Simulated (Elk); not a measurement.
# KBr: what the settings do to the optical spectrum, part 2 of 2

Aim: to see which settings the spectrum of KBr depends on, and what each costs.

Elk 11.2.3 (patched build); DFT, LDA, all-electron APW+lo, Dirac cores, scalar-relativistic bands, independent-particle optical response without local fields.

So far. Step 8 (Ground state with TB-mBJ): With TB-mBJ the gap on the mesh is 7.01 eV, against 4.03 eV in the first ground state. Step 9 (Functional TB-mBJ): ε∞ goes from 2.91 to 2.26 and the main peak, at 6.83 eV before, now lies at 10.5 eV, at 3.8 times the base run's time with the bands' step included (this step alone took 0.93 s, against 0.76 s).

## 10. RPA with local fields, TB-mBJ

Local fields let the induced charge screen the field inside the cell, which as a rule lowers ε, most along directions where the density is uneven.

This step: DFT, mBJ, all-electron APW+lo, Dirac cores, scalar-relativistic bands, RPA, optical limit (Elk 11.2.3 (patched build)).

elk.in reads:

```
tasks
  320

fxctype
  1

gmaxrf
  2.0

optcomp
  1 1

xctype
  100 208 12

metagga
  .true.

nempty
  12

lorbcnd
  .true.

rgkmax
  7.0

swidth
  0.0055124

wplot
  400 100 0
  0.0 0.58799

sppath
  './'

avec
  0.000000000000 6.236096211265 6.236096211265
  6.236096211265 0.000000000000 6.236096211265
  6.236096211265 6.236096211265 0.000000000000

atoms
  2
  'Br.in'
  1
  0.500000000000 0.500000000000 0.500000000000   0.000 0.000 0.000
  'K.in'
  1
  0.000000000000 0.000000000000 0.000000000000   0.000 0.000 0.000

ngridk
  8 8 8
```

Command:

```bash
OMP_NUM_THREADS=4 elk
```

Numbers of over 12 decimals in the logs are rounded to 6 here.

The log of the run:

```text
┌─────────────────────────────────┐
│ Elk code version 11.2.3 started │
└─────────────────────────────────┘

Info(readinput): parameters set by metagga option
 lmaxi : 2
 gmaxvr :    16.00000000
 nrmtscf :    3.000000000
 msmgmt : 4
 epspot :    1000000.000
 epsengy :   0.1000000000E-05
 rminall :   0.1000000000E-04

┌────────────────────┐
│ Current task : 320 │
└────────────────────┘

Info(findsymcrys): atomic basis shift (lattice) :
  0.5000000000      0.5000000000      0.5000000000
See GEOMETRY.OUT for new atomic positions

Info(tddftlr):
 Dielectric tensor written to EPSILON_TDDFT_ij.OUT
 Inverse written to EPSINV_TDDFT_ij.OUT
 Macroscopic part written to EPSM_TDDFT_ij.OUT
 for components
  i = 1, j = 1

 Faraday angle parameters Δδ and Δβ written to FARADAY.OUT
 MOKE Kerr angle written to KERR_TDDFT.OUT
 Magnetic linear dichroism (MLD) spectrum written to MLD.OUT

 Note that the q-vector is zero and therefore the head of the
 tensor is a 3 × 3 matrix and the wings are 3 × ngrf matrices

┌──────────────────┐
│ Elk code stopped │
└──────────────────┘
```

Elapsed: 3.7 min, on 4 threads of Arm Neoverse V1, shared host; peak memory 0.18 GiB; 14 min of CPU time.

Read-outs, printed or worked out from the files:

* electronic dielectric constant ε∞, mean over x, y and z (by symmetry where fewer were run): 1.880
* main peak of Im epsilon, first axis: 11.91 eV
* centre of weight of the strongest loss peak in the window: 13.03 eV

TB-mBJ gaps from this build of Elk lie 0.1 to 0.25 eV off published all-electron values in test cases.

The runs together. Table of Im ε by photon energy; read off at these points:

```tsv
photon energy (eV)	functional TB-mBJ	RPA with local fields, TB-mBJ
0.00	0	-
0.50	0.00156	9.1e-4
1.00	0.00316	0.00186
1.50	0.00487	0.00285
2.00	0.00674	0.00394
2.50	0.00885	0.00516
3.00	0.0113	0.00657
3.50	0.0143	0.00826
4.00	0.0179	0.0103
4.50	0.0227	0.0130
5.00	0.0291	0.0167
5.50	0.0384	0.0220
6.00	0.0531	0.0306
6.50	0.0817	0.0484
7.00	0.191	0.129
7.50	0.531	0.388
8.00	1.07	0.645
8.50	2.01	0.881
9.00	3.55	1.62
9.08	3.87	1.89
9.16	3.69	2.03
9.50	3.09	1.66
9.64	3.34	1.82
10.00	3.05	1.41
10.50	4.18	1.27
11.00	3.19	1.64
11.50	3.02	1.88
11.92	1.77	2.15
12.00	1.54	2.06
12.50	0.878	1.53
13.00	0.772	0.778
13.50	0.986	0.642
14.00	1.11	0.547
14.50	1.20	0.603
15.00	1.41	0.421
15.50	1.58	0.547
15.64	1.69	0.566
```

Against “functional TB-mBJ”: ε∞ goes from 2.26 to 1.88 and the main peak, at 10.5 eV before, now lies at 11.9 eV, at 8.9 times that run's time with the bands' step included (this step alone took 3.7 min, against 0.93 s).

## 11. Bootstrap kernel, TB-mBJ

A long-range kernel whose strength is iterated with ε.

This step: DFT, mBJ, all-electron APW+lo, Dirac cores, scalar-relativistic bands, linear-response TDDFT with the bootstrap kernel, optical limit (Elk 11.2.3 (patched build)).

Edit elk.in of step 10 so:

```diff
@@ -4,3 +4,3 @@
 fxctype
-  1
+  210
```

Command:

```bash
OMP_NUM_THREADS=4 elk
```

The log of the run:

```text
┌─────────────────────────────────┐
│ Elk code version 11.2.3 started │
└─────────────────────────────────┘

Info(readinput): parameters set by metagga option
 lmaxi : 2
 gmaxvr :    16.00000000
 nrmtscf :    3.000000000
 msmgmt : 4
 epspot :    1000000.000
 epsengy :   0.1000000000E-05
 rminall :   0.1000000000E-04

┌────────────────────┐
│ Current task : 320 │
└────────────────────┘

Info(findsymcrys): atomic basis shift (lattice) :
  0.5000000000      0.5000000000      0.5000000000
See GEOMETRY.OUT for new atomic positions
Info(tddftlr): done 10 bootstrap iterations
[...]
Info(tddftlr): done 20 bootstrap iterations
 head of matrix v⁻¹⸍² f_xc v⁻¹⸍² :   0.2784559584
  multiplied by -4π gives α :   -3.499180773

Info(tddftlr):
 Dielectric tensor written to EPSILON_TDDFT_ij.OUT
 Inverse written to EPSINV_TDDFT_ij.OUT
 Macroscopic part written to EPSM_TDDFT_ij.OUT
 for components
  i = 1, j = 1

 Faraday angle parameters Δδ and Δβ written to FARADAY.OUT
 MOKE Kerr angle written to KERR_TDDFT.OUT
 Magnetic linear dichroism (MLD) spectrum written to MLD.OUT

 Note that the q-vector is zero and therefore the head of the
 tensor is a 3 × 3 matrix and the wings are 3 × ngrf matrices

┌──────────────────┐
│ Elk code stopped │
└──────────────────┘
```

Wall time 3.7 min (4 threads); peak memory 0.18 GiB.

Read-outs, printed or worked out from the files:

- electronic dielectric constant ε∞, mean over x, y and z (by symmetry where fewer were run): 2.158
- main peak of Im epsilon, first axis: 8.602 eV
- centre of weight of the strongest loss peak in the window: 12.56 eV

TB-mBJ gaps from this build of Elk lie 0.1 to 0.25 eV off published all-electron values in test cases.

The runs together. The Im ε by photon energy; read off at these points:

```tsv
photon energy (eV)	RPA with local fields, TB-mBJ	bootstrap kernel, TB-mBJ
0.50	9.1e-4	0.00158
1.00	0.00186	0.00321
1.50	0.00285	0.00497
2.00	0.00394	0.00692
2.50	0.00516	0.00917
3.00	0.00657	0.0119
3.50	0.00826	0.0152
4.00	0.0103	0.0195
4.50	0.0130	0.0254
5.00	0.0167	0.0339
5.50	0.0220	0.0473
6.00	0.0306	0.0715
6.50	0.0484	0.129
7.00	0.129	0.434
7.50	0.388	1.30
8.00	0.645	2.82
8.50	0.881	3.49
8.60	1.12	4.00
9.00	1.62	3.26
9.16	2.03	2.47
9.50	1.66	2.06
9.68	1.82	1.89
10.00	1.41	1.60
10.50	1.27	1.99
11.00	1.64	2.03
11.50	1.88	1.98
11.92	2.15	1.53
12.00	2.06	1.33
12.50	1.53	0.799
13.00	0.778	0.534
13.50	0.642	0.562
14.00	0.547	0.552
14.50	0.603	0.644
15.00	0.421	0.528
15.50	0.547	0.781
```

Against “RPA with local fields, TB-mBJ”: ε∞ goes from 1.88 to 2.16, the main peak, at 11.9 eV before, now lies at 8.60 eV and the centre of weight of the strongest loss peak goes from 13.0 to 12.6 eV, at about the same cost with the bands' step included (this step alone took 3.7 min, against 3.7 min).

## 12. Ground state with TB-mBJ and spin-orbit coupling

This step: DFT, mBJ, all-electron APW+lo, Dirac cores, scalar-relativistic bands with second-variational spin-orbit coupling, ground state (Elk 11.2.3 (patched build)).

Edit elk.in of step 11 so:

```diff
@@ -1,12 +1,4 @@
 tasks
-  320
-
-fxctype
-  210
-
-gmaxrf
-  2.0
-
-optcomp
-  1 1
+  1
+  120
 
@@ -27,8 +19,16 @@
 
+spinorb
+  .true.
+
+cmagz
+  .true.
+
 swidth
-  0.0055124
+  0.0018375
 
-wplot
-  400 100 0
-  0.0 0.58799
+maxscl
+  100
+
+epsengy
+  1e-05
```

Command:

```bash
OMP_NUM_THREADS=4 elk
```

The log of the run:

```text
E-24
  species : 2 (K)
   atom 1                    :   0.1451852162E-24
 total in muffin-tins        :  -0.3626433080E-24
 total moment                :  -0.3695069914E-24

Tran-Blaha '09 constant c :    1.362349140

RMS change in Kohn-Sham potential (target) :   0.1161113857     (   1000000.000    )
Absolute change in total energy (target)   :   0.3239398438E-04 (  0.1000000000E-04)

[... 2 loops left out ...]

┌─────────────────┐
│ Loop number : 5 │
└─────────────────┘

Energies :
[...]
total in muffin-tins        :    51.36122763
 total calculated charge     :    53.99998761
 total charge                :    54.00000000
 error                       :   0.1239131112E-04

Moments :
 interstitial                :  -0.3160065908E-26
 muffin-tins
  species : 1 (Br)
   atom 1                    :  -0.2526589936E-24
  species : 2 (K)
   atom 1                    :   0.7304662775E-25
 total in muffin-tins        :  -0.1796123658E-24
 total moment                :  -0.1827724317E-24

Tran-Blaha '09 constant c :    1.362348676

┌──────────────────────────────┐
│ Self-consistent loop stopped │
└──────────────────────────────┘

Wrote STATE.OUT
[key lines of the parts left out:]
total energy                :     -3082.7163293023
```

Wall time 42 s (4 threads); peak memory 0.46 GiB.

Read-outs, printed or worked out from the files:

```
Fermi energy           : 1.187 eV
gap on the k-mesh      : 6.866 eV
direct gap on the mesh : 6.866 eV
total moment           : -1.83e-25 μB
```

With TB-mBJ and spin-orbit coupling the gap on the mesh is 6.87 eV, against 4.03 eV in the first ground state.

## 13. Spin-orbit coupling, TB-mBJ

Does spin-orbit coupling matter here? It needs spinor wave functions, so it costs several times more.

This step: DFT, mBJ, all-electron APW+lo, Dirac cores, scalar-relativistic bands with second-variational spin-orbit coupling, independent-particle optical response without local fields (Elk 11.2.3 (patched build)).

Edit elk.in of step 12 so:

```diff
@@ -1,4 +1,6 @@
 tasks
-  1
-  120
+  121
+
+optcomp
+  1 1
 
@@ -26,9 +28,7 @@
 swidth
-  0.0018375
+  0.0055124
 
-maxscl
-  100
-
-epsengy
-  1e-05
+wplot
+  400 100 0
+  0.0 0.58799
```

Command:

```bash
OMP_NUM_THREADS=4 elk
```

The log of the run:

```text
┌─────────────────────────────────┐
│ Elk code version 11.2.3 started │
└─────────────────────────────────┘

Info(readinput): parameters set by metagga option
 lmaxi : 2
 gmaxvr :    16.00000000
 nrmtscf :    3.000000000
 msmgmt : 4
 epspot :    1000000.000
 epsengy :   0.1000000000E-05
 rminall :   0.1000000000E-04

┌────────────────────┐
│ Current task : 121 │
└────────────────────┘

Warning(chksvso): spin-orbit splittings by the second variation are low [figures from our tests cut]: local-orbitals by j (lorbdm 7 and 8, zora) mend levels alone

Info(findsymcrys): atomic basis shift (lattice) :
  0.5000000000      0.5000000000      0.5000000000
See GEOMETRY.OUT for new atomic positions

Info(dielectric):
 dielectric tensor written to EPSILON_ij.OUT
 optical conductivity written to SIGMA_ij.OUT
 for components
  i = 1, j = 1

┌──────────────────┐
│ Elk code stopped │
└──────────────────┘
```

Elapsed: 2.7 s, on 4 threads; peak memory 0.07 GiB.

This step gave:

```
electronic dielectric constant ε∞, mean over x, y and z (by symmetry where fewer were run) : 2.265
main peak of Im epsilon, first axis                                                        : 10.59 eV
```

TB-mBJ gaps from this build of Elk lie 0.1 to 0.25 eV off published all-electron values in test cases.

The Im ε has structure finer than the step of the table below, so its rows give means over 0.5 eV, whole bins alone (the curve runs from 0 to 16.0 eV). Peaks (eV: height): functional TB-mBJ 9.08: 3.87, 10.52: 4.22, 15.64: 1.69; spin-orbit coupling, TB-mBJ 9.00: 3.51, 10.60: 3.89, 15.48: 1.67.

The runs together. Im ε against photon energy; means over each step:

```tsv
photon energy (eV)	functional TB-mBJ	spin-orbit coupling, TB-mBJ
0.5	0.00156	0.00157
1.0	0.00317	0.00318
1.5	0.00488	0.00490
2.0	0.00675	0.00678
2.5	0.00886	0.00891
3.0	0.0113	0.0114
3.5	0.0143	0.0144
4.0	0.0180	0.0181
4.5	0.0227	0.0229
5.0	0.0292	0.0295
5.5	0.0386	0.0391
6.0	0.0537	0.0548
6.5	0.0840	0.0891
7.0	0.197	0.231
7.5	0.498	0.489
8.0	1.07	1.10
8.5	2.12	2.18
9.0	3.37	3.26
9.5	3.15	3.17
10.0	3.04	3.12
10.5	3.87	3.76
11.0	3.35	3.38
11.5	2.90	2.80
12.0	1.68	1.71
12.5	0.951	0.976
13.0	0.804	0.835
13.5	1.00	0.997
14.0	1.14	1.13
14.5	1.14	1.16
15.0	1.41	1.40
15.5	1.64	1.59
```

Against “functional TB-mBJ”: ε∞ hardly moves (2.264 to 2.265) and the main peak goes from 10.5 to 10.6 eV, at 1.6 times that run's time with the bands' step included (this step alone took 2.7 s, against 0.93 s).

## 14. Runs side by side

Times include the step that made the bands; memory is that of the last step alone.

Times are for 4 threads of Arm Neoverse V1, shared host. The series side by side:

```tsv
no.	run	electronic dielectric constant ε∞, mean over x, y and z (by symmetry where fewer were run)	main peak of Im epsilon, first axis (eV)	time	memory (GiB)
1	independent particles	2.907	6.829	7.4 s	0.04
2	RPA with local fields	2.448	6.913	2.4 min	0.15
3	bootstrap kernel	2.833	6.096	2.5 min	0.15
4	functional PBE	2.771	7.156	8.9 s	0.04
5	functional TB-mBJ	2.264	10.53	28 s	0.07
6	RPA with local fields, TB-mBJ	1.880	11.91	4.1 min	0.18
7	bootstrap kernel, TB-mBJ	2.158	8.602	4.2 min	0.18
8	spin-orbit coupling, TB-mBJ	2.265	10.59	45 s	0.07
```

## 15. Results

| Item | Value |
| --- | --- |
| electronic dielectric constant ε∞, mean over x, y and z (by symmetry where fewer were run) (independent particles) | 2.91 |
| main peak of Im epsilon, first axis | 6.83 eV |

**Reading.** ε∞ moves most in “RPA with local fields, TB-mBJ” (-35 %), “bootstrap kernel, TB-mBJ, local fields included” (-26 %) and “functional TB-mBJ” (-22 %). It changes by under 1 % in “spin-orbit coupling, TB-mBJ, against functional TB-mBJ”. On the mesh the gap is 4.03 eV and the least direct gap 4.03 eV. With PBE the gap on the mesh is 4.45 eV, against 4.03 eV in the first ground state. With TB-mBJ the gap on the mesh is 7.01 eV, against 4.03 eV in the first ground state. With TB-mBJ and spin-orbit coupling the gap on the mesh is 6.87 eV, against 4.03 eV in the first ground state. Across the runs of step 14 the electronic dielectric constant ε∞, mean over x, y and z (by symmetry where fewer were run) runs from 1.88 (RPA with local fields, TB-mBJ) to 2.91 (independent particles), while the wall time spans a factor of 34. In the base spectrum excitons and phonon-assisted transitions are missing, and so are local fields; LDA gaps are as a rule too small, which pulls the onset down and ε∞ up. Long-range and bootstrap kernels model the attraction of electron and hole only roughly. The sum runs over mesh points, so small or evenly spaced maxima can still be ripples of the mesh.

[Machine, clock and banner lines and Python warnings are left out of the logs.]

[Logs are printed without paths, hosts, clocks, repeated set-up lines and the standing remarks that a program may print on its own settings, such as how far it seeks lower states.]

[Hosts, paths, dates, database ids (printed as entryN), source tags and the programs' standing remarks are cut or masked in the printed files.]
